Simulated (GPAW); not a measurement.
Consider Ba2ZnN2 (I4/mmm).

```xyz
5
Lattice="-2.0760 2.0760 6.5275 2.0760 -2.0760 6.5275 2.0760 2.0760 -6.5275" Properties=species:S:1:pos:R:3 pbc="T T T"
Ba    0.0000    0.0000    8.5602
Ba    0.0000    0.0000    4.4948
Zn    0.0000    0.0000    0.0000
N     0.0000    0.0000   11.2129
N     0.0000    0.0000    1.8421
```

Absorber: atom 3, with 2 N at 1.84 Å (linear, site symmetry 4/mmm). Method: GPAW, LDA, full core hole (charged cell), 20-atom cell with 7.2 Å between holes, 3×3×3 k points, dipole transitions, Gaussian full width 1.67 eV up to 4 eV, rising linearly to 3.5 eV at 25 eV.

**Question.** Where do the maxima of the Zn K edge fall?

Main maxima up to 30 eV above the zero (height): 0.8 eV (0.87), 5.8 eV (1.48) and 14.2 eV (1.56). A K edge sees empty p states on the absorber. The total-energy difference plus the lowest empty eigenvalue puts the zero at 9671.87 eV. One term is added: -30.82 eV, since the hole is spin-paired here and a spin-polarised one costs that much less in the free atom (computed apart). The photon energy is then 9641.05 eV. The tabulated edge of the element is 9659 eV. The functional and the charged cell's background leave an error in such absolute values: in the free atom LDA prices this hole 19.1 eV below PBE (computed apart), and PBE is itself good to a few eV.

The Zn K spectrum (energy from the lowest empty level; intensity scaled to a mean of 1 over the first 20 eV; polarised curves are means over the symmetry-equivalent atoms):

| E (eV) | isotropic | ε ⊥ c | ε ∥ c |
| --- | --- | --- | --- |
| -2.0 | 0.00 | 0.00 | 0.00 |
| -1.0 | 0.09 | 0.13 | 0.00 |
| 0.0 | 0.58 | 0.86 | 0.01 |
| 1.0 | 0.85 | 1.26 | 0.03 |
| 2.0 | 0.56 | 0.82 | 0.05 |
| 3.0 | 0.47 | 0.65 | 0.09 |
| 4.0 | 0.65 | 0.93 | 0.09 |
| 5.0 | 1.13 | 1.64 | 0.11 |
| 6.0 | 1.48 | 2.13 | 0.18 |
| 7.0 | 1.07 | 1.47 | 0.28 |
| 8.0 | 0.83 | 1.11 | 0.28 |
| 9.0 | 0.65 | 0.90 | 0.16 |
| 10.0 | 0.58 | 0.78 | 0.19 |
| 11.0 | 0.69 | 0.77 | 0.52 |
| 12.0 | 0.94 | 0.79 | 1.24 |
| 13.0 | 1.30 | 0.87 | 2.15 |
| 14.0 | 1.55 | 1.00 | 2.64 |
| 15.0 | 1.47 | 1.03 | 2.35 |
| 16.0 | 1.26 | 0.93 | 1.92 |
| 17.0 | 1.19 | 0.89 | 1.80 |
| 18.0 | 1.19 | 0.87 | 1.85 |
| 19.0 | 1.19 | 0.86 | 1.86 |
| 20.0 | 1.17 | 0.91 | 1.68 |
| 21.0 | 1.11 | 0.97 | 1.38 |
| 22.0 | 1.03 | 0.96 | 1.17 |
| 23.0 | 0.95 | 0.87 | 1.09 |
| 24.0 | 0.85 | 0.74 | 1.06 |
| 25.0 | 0.75 | 0.65 | 0.96 |
| 26.0 | 0.68 | 0.62 | 0.82 |
| 27.0 | 0.67 | 0.65 | 0.71 |
| 28.0 | 0.72 | 0.74 | 0.70 |
| 29.0 | 0.83 | 0.86 | 0.78 |
| 30.0 | 0.93 | 0.96 | 0.88 |
| 31.0 | 0.99 | 1.00 | 0.97 |

The script folds with a Gaussian, whereas the core hole's own line is a Lorentzian, so the onset is too steep and the first peak too high. The mesh is coarse (0.32 Å⁻¹ between points), so small maxima may be mesh ripples. The structure is a published determination, not relaxed.

Run times and hardware (GPAW, LDA, Ba2ZnN2, cutoff 500 eV), all on 4 MPI ranks of Arm Neoverse V2, shared host:

| run | atoms | k-mesh | spectrum's k-mesh | empty bands | core hole | wall time |
| --- | --- | --- | --- | --- | --- | --- |
| SCF | 5 | 8×8×8 | – | – | – | 65 s |
| core-level spectrum | 20 | 3×3×3 | 3×3×3 | 270 | FCH | 9.8 min |

[Banner, clock and machine lines of the logs are left out without a mark of their own.]

[Logs are printed without paths, hosts, clocks, repeated set-up lines and the standing remarks that a program may print on its own settings, such as how far it seeks lower states.]

[Hosts, paths, dates, database ids (printed as entryN), source tags and the programs' standing remarks are cut or masked in the printed files.]

[Lists of maxima count a maximum above −3 eV only where it reaches 4 % of the highest in the window and stands out from its surroundings by 2 % of it (1.5 % where it reaches 55 %); shoulders and weaker maxima are passed over, and of the rest the first, up to two pre-edge ones and the few strongest are named.]
